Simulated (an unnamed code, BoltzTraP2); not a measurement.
# Zn2SeS: deformation potentials from strained cells

What does a small strain do to the gap and valleys of Zn2SeS? The cell was relaxed beforehand at this level; its volume lies 3.5 % under that of the starting entry.

Calculated with the unnamed code; DFT PBEsol+D4, scalar-relativistic, plane waves, PAW.

## 1. The starting structure

It takes space group R3m (No. 160, trigonal). The conventional cell has a = 3.860 Å, b = 3.860 Å, c = 18.936 Å, α = 90.00°, β = 90.00°, γ = 120.00°. Zn has 1 S at 2.30 Å and 3 Se at 2.40 Å nearest. Nearest to Zn lie 3 S at 2.34 Å and 1 Se at 2.43 Å. Nearest to Se lie 4 Zn at 2.40 to 2.43 Å. Nearest to S lie 4 Zn at 2.30 to 2.34 Å. Farther neighbours and most contacts between anions are not listed.

## 2. Tighter thresholds

The runs that follow take small differences, which need a base closer to rest than an ordinary relaxation gives.

The input, input.yaml:

```yaml
crystal:
  lattice:
    - [1.9299454733, 1.1142545385, 6.3120205077]
    - [-1.9299454733, 1.1142545385, 6.3120205077]
    - [0.0, -2.2285090771, 6.3120205077]
  atoms:
    - { symbol: Zn, position: [0.0040067192, 0.0040067192, 0.0040067192] }
    - { symbol: Zn, position: [0.4961771443, 0.4961771443, 0.4961771443] }
    - { symbol: Se, position: [0.6242498033, 0.6242498033, 0.6242498033] }
    - { symbol: S, position: [0.1255653332, 0.1255653332, 0.1255653332] }
kpoints:
  mp_grid: { grid: [9, 9, 9] }
hamiltonian:
  xc: pbesol
  dispersion: d4
scf:
  occupations: { method: fixed }
output:
  forces: true
  stress: true
  eigenvalues: true
relax:
  adjacent_minimum: "off"
  f_tol: 0.001
  max_steps: 60
  cell: { stress_tol: 0.01 }
```

Run with:

```console
dft run input.yaml --threads 2 --pin off --max-ram 5120MiB --backend cpu --events-out ev --progress --plain --runs-dir out
```

Numbers of over 12 decimals in the logs are rounded to 6 here.

Output:

```text
[...]
cell:  # Å, volume = 81.4422 Å³
    - [1.929957, 1.114261, 6.311954]
    - [-1.929957, 1.114261, 6.311954]
    - [0, -2.228522, 6.311954]
  atoms:
    - { symbol: Zn, position: [0.00400854, 0.00400854, 0.00400854] }
    - { symbol: Zn, position: [0.496171, 0.496171, 0.496171] }
    - { symbol: Se, position: [0.624252, 0.624252, 0.624252] }
    - { symbol: S, position: [0.125567, 0.125567, 0.125567] }
[key lines of the parts left out:]
SCF converged after 7 iterations
Free energy (F): -12874.586865 eV
Fermi energy:    6.942548 eV
P = ⅓ Tr σ = -0.0003 GPa (-0.003 kbar)
```

Wall time 20 s (2 threads of Intel Xeon Platinum 8488C (Sapphire Rapids), shared host); peak memory 0.53 GiB.

Little changed from the start: no atom moved by 0.005 Å and no cell edge by 0.1 %.

This step gave:

| Item | Value |
| --- | --- |
| free energy | -12874.5869 eV |
| pressure | -2.89e-4 GPa |
| energy per atom | -3218.6467 eV |
| volume per atom | 20.36 Å³ |
| VBM k | 0, 0, 0 |
| CBM k | 0, 0, 0 |
| gap on the ground-state mesh | 1.492 eV |
| direct gap on the ground-state mesh | 1.492 eV |

## 3. Effective masses

Central differences along 13 directions give the curvature at each extremum. Two step lengths are used, which the caption names.

The input, input.yaml:

```yaml
crystal:
  lattice:
    - [1.9299568194, 1.1142610892, 6.3119542848]
    - [-1.9299568194, 1.1142610892, 6.3119542848]
    - [0.0, -2.2285221785, 6.3119542848]
  atoms:
    - { symbol: Zn, position: [0.0040085384, 0.0040085384, 0.0040085384] }
    - { symbol: Zn, position: [0.4961714889, 0.4961714889, 0.4961714889] }
    - { symbol: Se, position: [0.6242521556, 0.6242521556, 0.6242521556] }
    - { symbol: S, position: [0.1255668172, 0.1255668172, 0.1255668172] }
kpoints:
  mp_grid: { grid: [9, 9, 9] }
hamiltonian:
  xc: pbesol
  dispersion: d4
scf:
  occupations: { method: gaussian, width: 0.01 }
  n_extra_bands: 10
output:
  eigenvalues: true
  eigenstates:
    kpoints:
      - [0.0, 0.0, 0.0]
      - [0.002457297, -0.002457297, 0.0]
      - [0.001418721, 0.001418721, -0.002837443]
      - [0.00803663, 0.00803663, 0.00803663]
      - [0.002740759, -0.000734384, -0.002006375]
      - [0.000734384, -0.002740759, 0.002006375]
      - [0.007420327, 0.003945184, 0.005682755]
      - [-0.003945184, -0.007420327, -0.005682755]
      [... 98 more points cut here ...]
checkpoint:
  read: start.run
  write: ck
  compress: false
  write_wavefunctions: false
  write_every: 100000
```

Output:

```text
Warning: checkpoint.read: basis.xc_grid differs: saved 2, current 1 (points along each axis for each point of the dense box; where the key is left out runs that use forces, runs that use the stress, dielectric runs by a finite field, finite-displacement phonons, runs of phonons.displacement_patterns under a GGA or a meta-GGA, phonons by method: dfpt, dielectric runs by the response, runs on support functions, runs on [...]
[...]
--- Band table (eV; the first three rows and the last of 85) ---
  k-point 0: bands = [... 19 lower, 5.6864, 6.7296, 6.9425, 6.9425, 8.4350, 9.7371, 12.7087, 12.7087, ... 6 higher]
  k-point 1: bands = [... 19 lower, 5.5493, 6.0017, 6.5742, 6.7210, 9.2258, 10.4240, 12.4013, 12.8505, ... 6 higher]
  k-point 2: bands = [... 19 lower, 4.6093, 5.2335, 6.1126, 6.2282, 10.2295, 11.0711, 11.9763, 12.8457, ... 6 higher]
  k-point 84: bands = [... 19 lower, 5.3082, 5.6498, 6.1144, 6.5679, 10.1566, 10.8263, 12.2508, 12.9983, ... 6 higher]
[key lines of the parts left out:]
SCF converged after 3 iterations
Free energy (F): -12874.586935 eV
Fermi energy:    7.688780 eV
```

Wall time 12 s (2 threads); peak memory 0.51 GiB; 23 s of CPU time.

Numbers from this step:

- gap: 1.492 eV
- least direct gap at the extrema: 1.492 eV

Principal masses from central differences at 0.008 and 0.03 1/Å; none where several bands meet, where no mass tensor could be fitted or where the gap at the point is too small for a parabola. Band extrema:

```csv
band,point,k1,k2,k3,valleys in the zone,degeneracy,E - E_VBM (eV),direct gap there (eV),m1 (m_e),m2 (m_e),m3 (m_e),DOS mass of one valley (m_e),conductivity mass (m_e),non-parabolicity (1/eV)
conduction,Γ,0,0,0,1,1,1.492,1.492,0.133,0.133,0.137,0.134,0.134,-
valence,Γ,0,0,0,1,2,0,1.492,-,-,-,-,-,-
```

The refined gap is 1.492 eV, within a few meV of the value on the ground-state mesh.

## 4. Strained cell: uniform, +0.5 %

Uniform scaling of the cell gives the volume potentials and the stiffness against it.

The cell differs from the one that the last finished run ended in (a 6.694 → 6.727 Å, b 6.694 → 6.727 Å, c 6.694 → 6.727 Å).

The input, input.yaml:

```yaml
crystal:
  lattice:
    - [1.9396066035, 1.1198323946, 6.3435140562]
    - [-1.9396066035, 1.1198323946, 6.3435140562]
    - [0.0, -2.2396647893, 6.3435140562]
  atoms:
    - { symbol: Zn, position: [0.0040085384, 0.0040085384, 0.0040085384] }
    - { symbol: Zn, position: [0.4961714889, 0.4961714889, 0.4961714889] }
    - { symbol: Se, position: [0.6242521556, 0.6242521556, 0.6242521556] }
    - { symbol: S, position: [0.1255668172, 0.1255668172, 0.1255668172] }
kpoints:
  mp_grid: { grid: [6, 6, 6] }
hamiltonian:
  xc: pbesol
  dispersion: d4
scf:
  occupations: { method: gaussian, width: 0.01 }
  n_extra_bands: 8
output:
  forces: true
  stress: true
  eigenvalues: true
  eigenstates: { kpoints: [[0.0, 0.0, 0.0], [0.0, 0.0, 0.0]] }
  write_potential: true
  volumetric_format: npy
relax:
  adjacent_minimum: "off"
  f_tol: 0.002
  max_steps: 30
```

Output:

```text
[...]
--- Relaxed structure (3 steps of the walk, 3 accepted, 0 SCFs on fresh bases) ---
  F+E_penalty+E_count = -12874.57743029 eV   max|allowed force component| = 9.403e-4 eV/Å
  atoms:
    - { symbol: Zn, position: [0.00395893, 0.00395893, 0.00395893] }
    - { symbol: Zn, position: [0.496227, 0.496227, 0.496227] }
    - { symbol: Se, position: [0.624316, 0.624316, 0.624316] }
    - { symbol: S, position: [0.125497, 0.125497, 0.125497] }
[key lines of the parts left out:]
SCF converged after 5 iterations
Free energy (F): -12874.577430 eV
Fermi energy:    7.451919 eV
P = ⅓ Tr σ = -1.0671 GPa (-10.671 kbar)
```

It took 8.8 s on 2 threads; peak memory 0.45 GiB; 17 s of CPU time.

No atom moved by 0.005 Å in the relaxation.

From the run's Fermi level; bands 1 to 23 are filled. Levels at the listed points:

```
k1  k2  k3  band 21 (eV)  band 22 (eV)  band 23 (eV)  band 24 (eV)  band 25 (eV)  band 26 (eV)
 0   0   0       -0.9278       -0.7176       -0.7176        0.7175         2.048         5.063
 0   0   0       -0.9278       -0.7176       -0.7176        0.7175         2.048         5.063
```

The pressure is -1.07 GPa.

## 5. Strained cell: uniform, -0.5 %

The opposite sign, so that central differences cancel the even orders.

The cell differs from the one that the last finished run ended in (a 6.727 → 6.660 Å, b 6.727 → 6.660 Å, c 6.727 → 6.660 Å).

Edit input.yaml of step 4 so:

```diff
@@ -2,5 +2,5 @@
   lattice:
-    - [1.9396066035, 1.1198323946, 6.3435140562]
-    - [-1.9396066035, 1.1198323946, 6.3435140562]
-    - [0.0, -2.2396647893, 6.3435140562]
+    - [1.9203070353, 1.1086897838, 6.2803945134]
+    - [-1.9203070353, 1.1086897838, 6.2803945134]
+    - [0.0, -2.2173795676, 6.2803945134]
   atoms:
```

Output:

```text
[...]
Crystal: 4 atoms, lattice volume = 80.227 Å³
Basis set: ecut = 420 eV, 1527 PW (Γ), FFT grids on a1−a2, a2, −a2+a3, exchange–correlation on 54×90×54 points (8 copies of the dense FFT grid, shifted against one another)
Bands: 31, of which v1, the nominal top of the filled ones, is band 23 counted from 1 (22 counted from 0)
Symmetry: 6 space group operations
[...]
--- Relaxed structure (3 steps of the walk, 3 accepted, 0 SCFs on fresh bases) ---
  F+E_penalty+E_count = -12874.57706905 eV   max|allowed force component| = 7.500e-4 eV/Å
  atoms:
    - { symbol: Zn, position: [0.00406278, 0.00406278, 0.00406278] }
    - { symbol: Zn, position: [0.496118, 0.496118, 0.496118] }
    - { symbol: Se, position: [0.624182, 0.624182, 0.624182] }
    - { symbol: S, position: [0.125636, 0.125636, 0.125636] }
[key lines of the parts left out:]
SCF converged after 5 iterations
Free energy (F): -12874.577069 eV
Fermi energy:    7.933875 eV
P = ⅓ Tr σ = 1.1772 GPa (11.772 kbar)
```

Run time: 13 s. Hardware: 2 threads; peak memory 0.44 GiB; 24 s of CPU time.

Hardly anything moved in the relaxation; the energy changed by under 0.2 meV an atom.

From the run's Fermi level; bands 1 to 23 are filled. Levels at the listed points:

```
k1  k2  k3  band 21 (eV)  band 22 (eV)  band 23 (eV)  band 24 (eV)  band 25 (eV)  band 26 (eV)
 0   0   0       -0.9914       -0.7736       -0.7736        0.7736         2.047         4.973
 0   0   0       -0.9914       -0.7736       -0.7736        0.7736         2.047         4.973
```

The pressure is 1.18 GPa.

## 6. Strained cell: along x, +0.5 %

A stretch along x gives the potentials and stresses for that axis.

Edit input.yaml of step 5 so:

```diff
@@ -2,5 +2,5 @@
   lattice:
-    - [1.9203070353, 1.1086897838, 6.2803945134]
-    - [-1.9203070353, 1.1086897838, 6.2803945134]
-    - [0.0, -2.2173795676, 6.2803945134]
+    - [1.9396066035, 1.1142610892, 6.3119542848]
+    - [-1.9396066035, 1.1142610892, 6.3119542848]
+    - [0.0, -2.2285221785, 6.3119542848]
   atoms:
```

Output:

```text
[...]
Crystal: 4 atoms, lattice volume = 81.849 Å³
Basis set: ecut = 420 eV, 1617 PW (Γ), FFT grids on a1−a2, a2, −a2+a3, exchange–correlation on 54×90×54 points (8 copies of the dense FFT grid, shifted against one another)
Bands: 31, of which v1, the nominal top of the filled ones, is band 23 counted from 1 (22 counted from 0)
Symmetry: 2 space group operations
[...]
--- Relaxed structure (4 steps of the walk, 4 accepted, 0 SCFs on fresh bases) ---
  F+E_penalty+E_count = -12874.58082676 eV   max|allowed force component| = 1.694e-3 eV/Å
  atoms:
    - { symbol: Zn, position: [0.00424317, 0.00424317, 0.0032559] }
    - { symbol: Zn, position: [0.496413, 0.496413, 0.495528] }
    - { symbol: Se, position: [0.624024, 0.624024, 0.624976] }
    - { symbol: S, position: [0.125318, 0.125318, 0.126239] }
[key lines of the parts left out:]
SCF converged after 2 iterations
Free energy (F): -12874.580827 eV
Fermi energy:    7.613584 eV
P = ⅓ Tr σ = -0.3538 GPa (-3.538 kbar)
```

The job ended after 19 s (2 threads; peak memory 0.52 GiB).

No atom moved by 0.005 Å in the relaxation.

From the run's Fermi level; bands 1 to 23 are filled. Levels at the listed points:

```
k1  k2  k3  band 21 (eV)  band 22 (eV)  band 23 (eV)  band 24 (eV)  band 25 (eV)  band 26 (eV)
 0   0   0       -0.9423       -0.7602       -0.7319        0.7319         2.026             5
 0   0   0       -0.9423       -0.7602       -0.7319        0.7319         2.026             5
```

## 7. Strained cell: along x, -0.5 %

The opposite sign, so that central differences cancel the even orders.

Edit input.yaml of step 6 so:

```diff
@@ -2,4 +2,4 @@
   lattice:
-    - [1.9396066035, 1.1142610892, 6.3119542848]
-    - [-1.9396066035, 1.1142610892, 6.3119542848]
+    - [1.9203070353, 1.1142610892, 6.3119542848]
+    - [-1.9203070353, 1.1142610892, 6.3119542848]
     - [0.0, -2.2285221785, 6.3119542848]
```

Output:

```text
[...]
Crystal: 4 atoms, lattice volume = 81.035 Å³
Basis set: ecut = 420 eV, 1569 PW (Γ), FFT grids on a1−a2, a2, −a2+a3, exchange–correlation on 54×90×54 points (8 copies of the dense FFT grid, shifted against one another)
Bands: 31, of which v1, the nominal top of the filled ones, is band 23 counted from 1 (22 counted from 0)
Symmetry: 2 space group operations
[...]
--- Relaxed structure (4 steps of the walk, 4 accepted, 0 SCFs on fresh bases) ---
  F+E_penalty+E_count = -12874.58064926 eV   max|allowed force component| = 7.564e-4 eV/Å
  atoms:
    - { symbol: Zn, position: [0.00376779, 0.00376779, 0.00477015] }
    - { symbol: Zn, position: [0.495939, 0.495939, 0.496844] }
    - { symbol: Se, position: [0.624500, 0.624500, 0.623453] }
    - { symbol: S, position: [0.125792, 0.125792, 0.124932] }
[key lines of the parts left out:]
SCF converged after 4 iterations
Free energy (F): -12874.580649 eV
Fermi energy:    7.782298 eV
P = ⅓ Tr σ = 0.3923 GPa (3.923 kbar)
```

Wall time 20 s (2 threads); peak memory 0.51 GiB; 40 s of CPU time.

Hardly anything moved in the relaxation; the energy changed by under 0.2 meV an atom.

From the run's Fermi level; bands 1 to 23 are filled. Levels at the listed points:

| k1 | k2 | k3 | band 21 (eV) | band 22 (eV) | band 23 (eV) | band 24 (eV) | band 25 (eV) | band 26 (eV) |
| --- | --- | --- | --- | --- | --- | --- | --- | --- |
| 0 | 0 | 0 | -0.9914 | -0.7741 | -0.7442 | 0.7442 | 2.054 | 4.979 |
| 0 | 0 | 0 | -0.9914 | -0.7741 | -0.7442 | 0.7442 | 2.054 | 4.979 |

## 8. Strained cell: along z, +0.5 %

A stretch along z gives the potentials and stresses for that axis.

The cell differs from the one that the last finished run ended in (a 6.691 → 6.724 Å, b 6.691 → 6.724 Å, c 6.694 → 6.724 Å).

Edit input.yaml of step 7 so:

```diff
@@ -2,5 +2,5 @@
   lattice:
-    - [1.9203070353, 1.1142610892, 6.3119542848]
-    - [-1.9203070353, 1.1142610892, 6.3119542848]
-    - [0.0, -2.2285221785, 6.3119542848]
+    - [1.9299568194, 1.1142610892, 6.3435140562]
+    - [-1.9299568194, 1.1142610892, 6.3435140562]
+    - [0.0, -2.2285221785, 6.3435140562]
   atoms:
```

Output:

```text
[...]
Crystal: 4 atoms, lattice volume = 81.849 Å³
Basis set: ecut = 420 eV, 1629 PW (Γ), FFT grids on a1−a2, a2, −a2+a3, exchange–correlation on 54×90×54 points (8 copies of the dense FFT grid, shifted against one another)
Bands: 31, of which v1, the nominal top of the filled ones, is band 23 counted from 1 (22 counted from 0)
Symmetry: 6 space group operations
[...]
--- Relaxed structure (6 steps of the walk, 5 accepted, 0 SCFs on fresh bases) ---
  F+E_penalty+E_count = -12874.58064624 eV   max|allowed force component| = 2.622e-4 eV/Å
  atoms:
    - { symbol: Zn, position: [0.00414369, 0.00414369, 0.00414369] }
    - { symbol: Zn, position: [0.496350, 0.496350, 0.496350] }
    - { symbol: Se, position: [0.624123, 0.624123, 0.624123] }
    - { symbol: S, position: [0.125382, 0.125382, 0.125382] }
[key lines of the parts left out:]
SCF converged after 4 iterations
Free energy (F): -12874.580646 eV
Fermi energy:    7.617898 eV
P = ⅓ Tr σ = -0.3565 GPa (-3.565 kbar)
```

Run time: 15 s. Hardware: 2 threads; peak memory 0.45 GiB; 29 s of CPU time.

From the run's Fermi level; bands 1 to 23 are filled. Levels at the listed points:

| k1 | k2 | k3 | band 21 (eV) | band 22 (eV) | band 23 (eV) | band 24 (eV) | band 25 (eV) | band 26 (eV) |
| --- | --- | --- | --- | --- | --- | --- | --- | --- |
| 0 | 0 | 0 | -0.9762 | -0.7299 | -0.7299 | 0.7299 | 2.077 | 5.047 |
| 0 | 0 | 0 | -0.9762 | -0.7299 | -0.7299 | 0.7299 | 2.077 | 5.047 |

(Continued in part 2 of 2.)

[Launcher and loader lines and one remark on files are left out of these logs.]

[Logs are printed without paths, hosts, clocks, repeated set-up lines and the standing remarks that a program may print on its own settings, such as how far it seeks lower states.]

[Hosts, paths, dates, database ids (printed as entryN), source tags and the programs' standing remarks are cut or masked in the printed files.]
